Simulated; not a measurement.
# Collinear magnetic orders of DyClO, part 3 of 3

A self-consistent run ends on one state, which hangs on the start. Several orders of DyClO are therefore started and their energies compared.

Plane-wave spin-polarised DFT; first run at PBE with U = 6 eV on Dy f; each input names its own settings.

So far. Step 5 (Start 4: antiferro q=(1/2,1/2,0) +−+−): The run ends antiferromagnetic, with moments up to 4.91 μB, 0.426 meV an atom below the first run in free energy. Step 6 (Start 5: antiferro q=(0,0,1/2) +−+−): The run ends antiferromagnetic, with moments up to 4.91 μB, 0.423 meV an atom below the first run in free energy.

In doubt: a part-filled 4f shell, where there is one, can sit in one of many states (steps 7, 8, 9, 10), so energies may not be the lowest and differences between runs may mislead; derivatives with an open 4f shell can jump between states (in some of the runs), which bears on exchange couplings and what follows from them.

### Step 7. Run 6 (antiferro q=(0,1/2,0) +−+−)

Level of this step: PBE with U = 6 eV on Dy f; plane-wave spin-polarised DFT, collinear, default PAW files, self-consistent single point.

The shells start from the occupation matrices of the lowest run so far, in the hope that the orders share one orbital state.

This order needs a doubled cell of 12 atoms.

This run holds the same structure in another cell (b 3.910 → 7.820 Å, c 13.447 → 6.724 Å).

input.yaml

```yaml
crystal:
  lattice:
    - [3.910189, 0.0, 0.0]
    - [0.0, 7.820378, 0.0]
    - [0.0, 0.0, 6.723644]
  atoms:
    - { symbol: Dy, position: [0.0, 0.25, 0.166866], spin: 5.0 }
    - { symbol: Dy, position: [0.0, 0.75, 0.166866], spin: -5.0 }
    - { symbol: Dy, position: [0.5, 0.0, 0.833134], spin: 5.0 }
    - { symbol: Dy, position: [0.5, 0.5, 0.833134], spin: -5.0 }
    - { symbol: Cl, position: [0.0, 0.25, 0.627766] }
    - { symbol: Cl, position: [0.0, 0.75, 0.627766] }
    - { symbol: Cl, position: [0.5, 0.0, 0.372234] }
    - { symbol: Cl, position: [0.5, 0.5, 0.372234] }
    - { symbol: O, position: [0.0, 0.0, 0.0] }
    - { symbol: O, position: [0.0, 0.5, 0.0] }
    - { symbol: O, position: [0.5, 0.25, 0.0] }
    - { symbol: O, position: [0.5, 0.75, 0.0] }
magnetization:
  spin_polarized: true
kpoints:
  mp_grid: { grid: [6, 3, 4] }
hamiltonian:
  xc: pbe
  hubbard:
    occupation_matrices:
      a0_more:
        matrix:
          - [0.9958, 0.0, 0.0, 0.0, 0.0001, 0.0, 0.0]
          - [0.0, 0.9963, -0.0002, 0.0, 0.0, 0.0004, 0.0]
          - [0.0, -0.0002, 0.9963, 0.0, 0.0, 0.0, -0.0004]
          - [0.0, 0.0, 0.0, 0.995, 0.0, 0.0, 0.0]
          - [0.0001, 0.0, 0.0, 0.0, 0.9958, 0.0, 0.0]
          - [0.0, 0.0004, 0.0, 0.0, 0.0, 0.9957, -0.0001]
          - [0.0, 0.0, -0.0004, 0.0, 0.0, -0.0001, 0.9957]
      a0_less:
        matrix:
          - [0.0083, 0.0, 0.0, 0.0, -0.0003, 0.0, 0.0]
          - [0.0, 0.6824, -0.1599, 0.0, 0.0, 0.4264, -0.0668]
          - [0.0, -0.1599, 0.6824, 0.0, 0.0, 0.0668, -0.4264]
          - [0.0, 0.0, 0.0, 0.0201, 0.0, 0.0, 0.0]
          - [-0.0003, 0.0, 0.0, 0.0, 0.0078, 0.0, 0.0]
          - [0.0, 0.4264, 0.0668, 0.0, 0.0, 0.3268, -0.1595]
          - [0.0, -0.0668, -0.4264, 0.0, 0.0, -0.1595, 0.3268]
      a1_more:
        matrix:
          - [0.9958, 0.0, 0.0, 0.0, -0.0001, 0.0, 0.0]
          - [0.0, 0.9963, 0.0002, 0.0, 0.0, 0.0004, 0.0]
          - [0.0, 0.0002, 0.9963, 0.0, 0.0, 0.0, -0.0004]
          - [0.0, 0.0, 0.0, 0.995, 0.0, 0.0, 0.0]
          - [-0.0001, 0.0, 0.0, 0.0, 0.9958, 0.0, 0.0]
          - [0.0, 0.0004, 0.0, 0.0, 0.0, 0.9957, 0.0001]
          - [0.0, 0.0, -0.0004, 0.0, 0.0, 0.0001, 0.9957]
      a1_less:
        matrix:
          - [0.0083, 0.0, 0.0, 0.0, 0.0003, 0.0, 0.0]
          - [0.0, 0.6824, 0.1604, 0.0, 0.0, 0.4262, 0.067]
          - [0.0, 0.1604, 0.6824, 0.0, 0.0, -0.067, -0.4262]
          - [0.0, 0.0, 0.0, 0.0201, 0.0, 0.0, 0.0]
          - [0.0003, 0.0, 0.0, 0.0, 0.0078, 0.0, 0.0]
          - [0.0, 0.4262, -0.067, 0.0, 0.0, 0.3269, 0.1599]
          - [0.0, 0.067, -0.4262, 0.0, 0.0, 0.1599, 0.3269]
    sites:
      - { site: 0, l: f, u_eff: 6.0, starting_ns: [{ spin: up, occupation_matrix: a0_more }, { spin: down, occupation_matrix: a0_less }] }
      - { site: 1, l: f, u_eff: 6.0, starting_ns: [{ spin: up, occupation_matrix: a0_less }, { spin: down, occupation_matrix: a0_more }] }
      - { site: 2, l: f, u_eff: 6.0, starting_ns: [{ spin: up, occupation_matrix: a1_more }, { spin: down, occupation_matrix: a1_less }] }
      - { site: 3, l: f, u_eff: 6.0, starting_ns: [{ spin: up, occupation_matrix: a1_less }, { spin: down, occupation_matrix: a1_more }] }
scf:
  occupations: { method: fermi_dirac, width: 0.1 }
  lower_state_search: "off"
checkpoint:
  write: ground.run
  compress: false
  write_wavefunctions: false
  write_every: 100000
```

Started as:

```bash
dft run input.yaml --threads 4 --pin off --max-ram 8192MiB --backend cpu --events-out ev --progress --plain --runs-dir out
```

Numbers of over 12 decimals in the logs are rounded to 6 here.

The log of the run:

```text
[...]
Crystal: 12 atoms, lattice volume = 205.603 Å³
Basis set: ecut = 420 eV, 4049 PW (Γ)
Bands: 92, of which v1, the nominal top of the filled ones, is band 66 counted from 1 (65 counted from 0)
Symmetry: 1 space group operations
k-points: 38 of 72 (time reversal used)
[...]
Starting moments: Σ|m| = 20 μB on 4 of 12 sites
[...]
Free energy (F): -49032.546616 eV
[...]
Internal energy: -49032.546616 eV  (E = F + TS)
E sigma→0 (E₀):  -49032.546616 eV
Entropy (-TS):   -0.000000 eV (-0.000 meV/atom)
Fermi energy:    10.916303 eV
[...]
--- Specified on-site occupations, and those of the state reported ---
  electrons in the specified blocks: 36.1012 specified, 36.1039 found
[...]
Occupation matrices written to <dir>
[key lines of the parts left out:]
SCF converged after 15 iterations
Magnetization: 0.0000 μB (66.0000 up, 66.0000 down)
```

It took 28 s on 4 threads of Arm Neoverse V2, shared host; peak memory 1.4 GiB; 1.9 min of CPU time.

The run ends antiferromagnetic, with moments up to 4.91 μB, 0.315 meV an atom below the first run in free energy.

### Step 8. Run 7 (antiferro +−)

The same order again, its shells started from the orbital state of the lowest run.

Edit input.yaml of step 7 so:

```diff
@@ -3,17 +3,11 @@
     - [3.910189, 0.0, 0.0]
-    - [0.0, 7.820378, 0.0]
+    - [0.0, 3.910189, 0.0]
     - [0.0, 0.0, 6.723644]
   atoms:
-    - { symbol: Dy, position: [0.0, 0.25, 0.166866], spin: 5.0 }
-    - { symbol: Dy, position: [0.0, 0.75, 0.166866], spin: -5.0 }
-    - { symbol: Dy, position: [0.5, 0.0, 0.833134], spin: 5.0 }
-    - { symbol: Dy, position: [0.5, 0.5, 0.833134], spin: -5.0 }
-    - { symbol: Cl, position: [0.0, 0.25, 0.627766] }
-    - { symbol: Cl, position: [0.0, 0.75, 0.627766] }
+    - { symbol: Dy, position: [0.0, 0.5, 0.166866], spin: 5.0 }
+    - { symbol: Dy, position: [0.5, 0.0, 0.833134], spin: -5.0 }
+    - { symbol: Cl, position: [0.0, 0.5, 0.627766] }
     - { symbol: Cl, position: [0.5, 0.0, 0.372234] }
-    - { symbol: Cl, position: [0.5, 0.5, 0.372234] }
     - { symbol: O, position: [0.0, 0.0, 0.0] }
-    - { symbol: O, position: [0.0, 0.5, 0.0] }
-    - { symbol: O, position: [0.5, 0.25, 0.0] }
-    - { symbol: O, position: [0.5, 0.75, 0.0] }
+    - { symbol: O, position: [0.5, 0.5, 0.0] }
 magnetization:
@@ -21,3 +15,3 @@
 kpoints:
-  mp_grid: { grid: [6, 3, 4] }
+  mp_grid: { grid: [6, 6, 4] }
 hamiltonian:
@@ -64,5 +58,3 @@
       - { site: 0, l: f, u_eff: 6.0, starting_ns: [{ spin: up, occupation_matrix: a0_more }, { spin: down, occupation_matrix: a0_less }] }
-      - { site: 1, l: f, u_eff: 6.0, starting_ns: [{ spin: up, occupation_matrix: a0_less }, { spin: down, occupation_matrix: a0_more }] }
-      - { site: 2, l: f, u_eff: 6.0, starting_ns: [{ spin: up, occupation_matrix: a1_more }, { spin: down, occupation_matrix: a1_less }] }
-      - { site: 3, l: f, u_eff: 6.0, starting_ns: [{ spin: up, occupation_matrix: a1_less }, { spin: down, occupation_matrix: a1_more }] }
+      - { site: 1, l: f, u_eff: 6.0, starting_ns: [{ spin: up, occupation_matrix: a1_less }, { spin: down, occupation_matrix: a1_more }] }
 scf:
```

The log of the run:

```text
[...]
Crystal: 6 atoms, lattice volume = 102.802 Å³
Basis set: ecut = 420 eV, 2047 PW (Γ)
Bands: 46, of which v1, the nominal top of the filled ones, is band 33 counted from 1 (32 counted from 0)
Symmetry: 4 space group operations
k-points: 39 of 144 (time reversal used)
[...]
Starting moments: Σ|m| = 10 μB on 2 of 6 sites
[...]
Free energy (F): -24516.273945 eV
[...]
Internal energy: -24516.273945 eV  (E = F + TS)
E sigma→0 (E₀):  -24516.273945 eV
Entropy (-TS):   -0.000000 eV (-0.000 meV/atom)
Fermi energy:    10.913566 eV
[...]
--- Specified on-site occupations, and those of the state reported ---
  electrons in the specified blocks: 18.0506 specified, 18.0523 found
[...]
Occupation matrices written to <dir>
[key lines of the parts left out:]
SCF converged after 15 iterations
Magnetization: -0.0000 μB (33.0000 up, 33.0000 down)
```

Wall time 14 s (4 threads); peak memory 0.63 GiB.

The run ends antiferromagnetic, with moments up to 4.91 μB, 0.421 meV an atom below the first run in free energy.

It ends on the same state as the earlier run of this order.

### Step 9. Start 8: ferro ++

An open shell under U can end in several orbital states, so this order is run again from the occupation matrices of the lowest run so far.

Edit input.yaml of step 8 so:

```diff
@@ -7,3 +7,3 @@
     - { symbol: Dy, position: [0.0, 0.5, 0.166866], spin: 5.0 }
-    - { symbol: Dy, position: [0.5, 0.0, 0.833134], spin: -5.0 }
+    - { symbol: Dy, position: [0.5, 0.0, 0.833134], spin: 5.0 }
     - { symbol: Cl, position: [0.0, 0.5, 0.627766] }
@@ -58,3 +58,3 @@
       - { site: 0, l: f, u_eff: 6.0, starting_ns: [{ spin: up, occupation_matrix: a0_more }, { spin: down, occupation_matrix: a0_less }] }
-      - { site: 1, l: f, u_eff: 6.0, starting_ns: [{ spin: up, occupation_matrix: a1_less }, { spin: down, occupation_matrix: a1_more }] }
+      - { site: 1, l: f, u_eff: 6.0, starting_ns: [{ spin: up, occupation_matrix: a1_more }, { spin: down, occupation_matrix: a1_less }] }
 scf:
```

The log of the run:

```text
[...]
Crystal: 6 atoms, lattice volume = 102.802 Å³
Basis set: ecut = 420 eV, 2047 PW (Γ)
Bands: 46, of which v1, the nominal top of the filled ones, is band 33 counted from 1 (32 counted from 0)
Symmetry: 4 space group operations
k-points: 39 of 144 (time reversal used)
[...]
Starting moments: Σ|m| = 10 μB on 2 of 6 sites
[...]
Free energy (F): -24516.271418 eV
[...]
Internal energy: -24516.271418 eV  (E = F + TS)
E sigma→0 (E₀):  -24516.271418 eV
Entropy (-TS):   -0.000000 eV (-0.000 meV/atom)
Fermi energy:    10.913076 eV
[...]
--- Specified on-site occupations, and those of the state reported ---
  electrons in the specified blocks: 18.0506 specified, 18.0513 found
[...]
Occupation matrices written to <dir>
[key lines of the parts left out:]
SCF converged after 15 iterations
Magnetization: 10.0000 μB (38.0000 up, 28.0000 down)
```

The job ended after 14 s (4 threads; peak memory 0.61 GiB; 54 s of CPU time).

The run ends ferromagnetic, with moments up to 4.91 μB.

It ends on the same state as the earlier run of this order.

### Step 10. Run 9 (antiferro q=(0,0,1/2) +−−+)

An open shell under U can end in several orbital states, so this order is run again from the occupation matrices of the lowest run so far.

Edit input.yaml of step 9 so:

```diff
@@ -4,10 +4,16 @@
     - [0.0, 3.910189, 0.0]
-    - [0.0, 0.0, 6.723644]
+    - [0.0, 0.0, 13.447288]
   atoms:
-    - { symbol: Dy, position: [0.0, 0.5, 0.166866], spin: 5.0 }
-    - { symbol: Dy, position: [0.5, 0.0, 0.833134], spin: 5.0 }
-    - { symbol: Cl, position: [0.0, 0.5, 0.627766] }
-    - { symbol: Cl, position: [0.5, 0.0, 0.372234] }
+    - { symbol: Dy, position: [0.0, 0.5, 0.083433], spin: 5.0 }
+    - { symbol: Dy, position: [0.0, 0.5, 0.583433], spin: -5.0 }
+    - { symbol: Dy, position: [0.5, 0.0, 0.416567], spin: -5.0 }
+    - { symbol: Dy, position: [0.5, 0.0, 0.916567], spin: 5.0 }
+    - { symbol: Cl, position: [0.0, 0.5, 0.313883] }
+    - { symbol: Cl, position: [0.0, 0.5, 0.813883] }
+    - { symbol: Cl, position: [0.5, 0.0, 0.186117] }
+    - { symbol: Cl, position: [0.5, 0.0, 0.686117] }
     - { symbol: O, position: [0.0, 0.0, 0.0] }
+    - { symbol: O, position: [0.0, 0.0, 0.5] }
     - { symbol: O, position: [0.5, 0.5, 0.0] }
+    - { symbol: O, position: [0.5, 0.5, 0.5] }
 magnetization:
@@ -15,3 +21,3 @@
 kpoints:
-  mp_grid: { grid: [6, 6, 4] }
+  mp_grid: { grid: [6, 6, 2] }
 hamiltonian:
@@ -58,3 +64,5 @@
       - { site: 0, l: f, u_eff: 6.0, starting_ns: [{ spin: up, occupation_matrix: a0_more }, { spin: down, occupation_matrix: a0_less }] }
-      - { site: 1, l: f, u_eff: 6.0, starting_ns: [{ spin: up, occupation_matrix: a1_more }, { spin: down, occupation_matrix: a1_less }] }
+      - { site: 1, l: f, u_eff: 6.0, starting_ns: [{ spin: up, occupation_matrix: a0_less }, { spin: down, occupation_matrix: a0_more }] }
+      - { site: 2, l: f, u_eff: 6.0, starting_ns: [{ spin: up, occupation_matrix: a1_less }, { spin: down, occupation_matrix: a1_more }] }
+      - { site: 3, l: f, u_eff: 6.0, starting_ns: [{ spin: up, occupation_matrix: a1_more }, { spin: down, occupation_matrix: a1_less }] }
 scf:
```

The log of the run:

```text
[...]
Crystal: 12 atoms, lattice volume = 205.603 Å³
Basis set: ecut = 420 eV, 4069 PW (Γ)
Bands: 92, of which v1, the nominal top of the filled ones, is band 66 counted from 1 (65 counted from 0)
Symmetry: 4 space group operations
k-points: 26 of 72
[...]
Starting moments: Σ|m| = 20 μB on 4 of 12 sites
[...]
Free energy (F): -49032.542763 eV
[...]
Internal energy: -49032.542763 eV  (E = F + TS)
E sigma→0 (E₀):  -49032.542763 eV
Entropy (-TS):   -0.000000 eV (-0.000 meV/atom)
Fermi energy:    10.912481 eV
[...]
--- Specified on-site occupations, and those of the state reported ---
  electrons in the specified blocks: 36.1012 specified, 36.1027 found
[...]
Occupation matrices written to <dir>
[key lines of the parts left out:]
SCF converged after 15 iterations
Magnetization: 0.0000 μB (66.0000 up, 66.0000 down)
```

Run time: 19 s. Hardware: 4 threads; peak memory 1.2 GiB.

The run ends antiferromagnetic, with moments up to 4.91 μB.

It ends on the same state as the earlier run of this order.

### Step 11. Ranking

Lowest of the starts tried; no proof of the ground state. Ranking, by row:

| typed order | final state | order kept | energy over the lowest (meV an atom) | energy (meV a magnetic atom) | largest moment (μB) | net moment (μB a cell) | atoms |
| --- | --- | --- | --- | --- | --- | --- | --- |
| antiferro q=(1/2,1/2,0) +-+- | antiferromagnetic | yes | 0 | 0 | 4.913 | 0 | 12 |
| antiferro q=(0,0,1/2) +-+- | antiferromagnetic | yes | 0.003 | 0.009 | 4.913 | 0 | 12 |
| antiferro +- | antiferromagnetic | yes | 0.005 | 0.014 | 4.913 | 0 | 6 |
| antiferro q=(0,1/2,0) +-+- | antiferromagnetic | yes | 0.111 | 0.332 | 4.913 | 0 | 12 |
| ferro ++ | ferromagnetic | yes | 0.426 | 1.277 | 4.913 | 10 | 6 |
| antiferro q=(0,0,1/2) +--+ | antiferromagnetic | yes | 0.432 | 1.295 | 4.913 | 0 | 12 |

### Step 12. Against a Heisenberg model

Couplings from a run on the lowest state (constrained moments), the nearest shells, then any above a tenth of the largest J:

| pair | distance (Å) | mean J (meV) | range within the shell (meV) |
| --- | --- | --- | --- |
| Dy–Dy | 3.56 | -0.150 | 0.046 |
| Dy–Dy | 3.91 | -0.0860 | 0 |
| Dy–Dy | 5.26 | 6.1e-4 | 0 |
| Dy–Dy | 5.53 | 9.1e-4 | 0 |
| Dy–Dy | 6.58 | 9.8e-4 | 0 |
| Dy–Dy | 6.72 | 0.00321 | 0 |
| Dy–Dy | 7.63 | -3.5e-5 | 0 |
| Dy–Dy | 7.78 | -3.0e-4 | 0 |

With E = −Σ J e·e over ordered pairs, summed pair by pair out to 10.89 Å, the orders cost (meV a magnetic atom):

| typed order | self-consistent | from the couplings |
| --- | --- | --- |
| antiferro q=(1/2,1/2,0) +-+- | 0.0 | 0.0 |
| antiferro q=(0,0,1/2) +-+- | 0.0 | 0.2 |
| antiferro +- | 0.0 | 0.2 |
| antiferro q=(0,1/2,0) +-+- | 0.3 | 0.5 |
| ferro ++ | 1.3 | 1.4 |
| antiferro q=(0,0,1/2) +--+ | 1.3 | 1.4 |

### Step 13. Outcome

| Item | Value |
| --- | --- |
| lowest state found | antiferromagnetic (typed antiferro q=(1/2,1/2,0) +−+−) |
| largest site moment in that state | 4.91 μB |
| net moment a cell in that state | 0 μB |
| next state | antiferromagnetic, 0.00893 meV a magnetic atom higher |

In words: Of the runs that finished, the antiferromagnetic state from the start «antiferro q=(1/2,1/2,0) +−+−» lies lowest, with moments up to 4.91 μB, 0.0089 meV a magnetic atom below the next, another antiferromagnetic state. The two lowest states lie so close that the mesh, the functional or spin–orbit coupling could swap them. The moments on Dy change by no more than 1 % between the orders, so they keep their size. The couplings rank the orders otherwise than the self-consistent runs; why was not tested.

To bear in mind: Only 6 distinct collinear end states were compared; further patterns, canted and longer-period orders are not in the ranking. Computed site moments are spin alone, and a bulk measurement is set against the net moment of the parallel state; measured ones hold the orbital part as well. The cell is a computed entry of a database, at its computed volume; whether it is the phase that this substance takes at low temperature was not checked, so the results belong to this structure alone. The program's own search for lower states was off in the run that this rests on. Open f shells have many stationary orbital fillings and no spin–orbit coupling acts here, so the state need not be the lowest and spin-only moments miss the orbital part.

Computed beside measured:

| quantity | measured | PBE with U = 6 eV on Dy f |
| --- | --- | --- |
| moment (net of the parallel state, a Dy) (μB) | 9.2 | 5.00 (-45.7 %) |

Measured values from arxiv:2112.12556 (2021).

How well it matches: The moment is off by -45.7 %. No cell relaxation is part of this session.

[Logs and program files are shortened in this print: banners, set-up blocks, solver, clock and traceback lines can be left out without a mark of their own.]

[Logs are printed without paths, hosts, clocks, repeated set-up lines and the standing remarks that a program may print on its own settings, such as how far it seeks lower states.]

[Hosts, paths, dates, database ids (printed as entryN), source tags and the programs' standing remarks are cut or masked in the printed files.]

[Where a cell is said to come from a database of computed structures, the database is the Materials Project.]
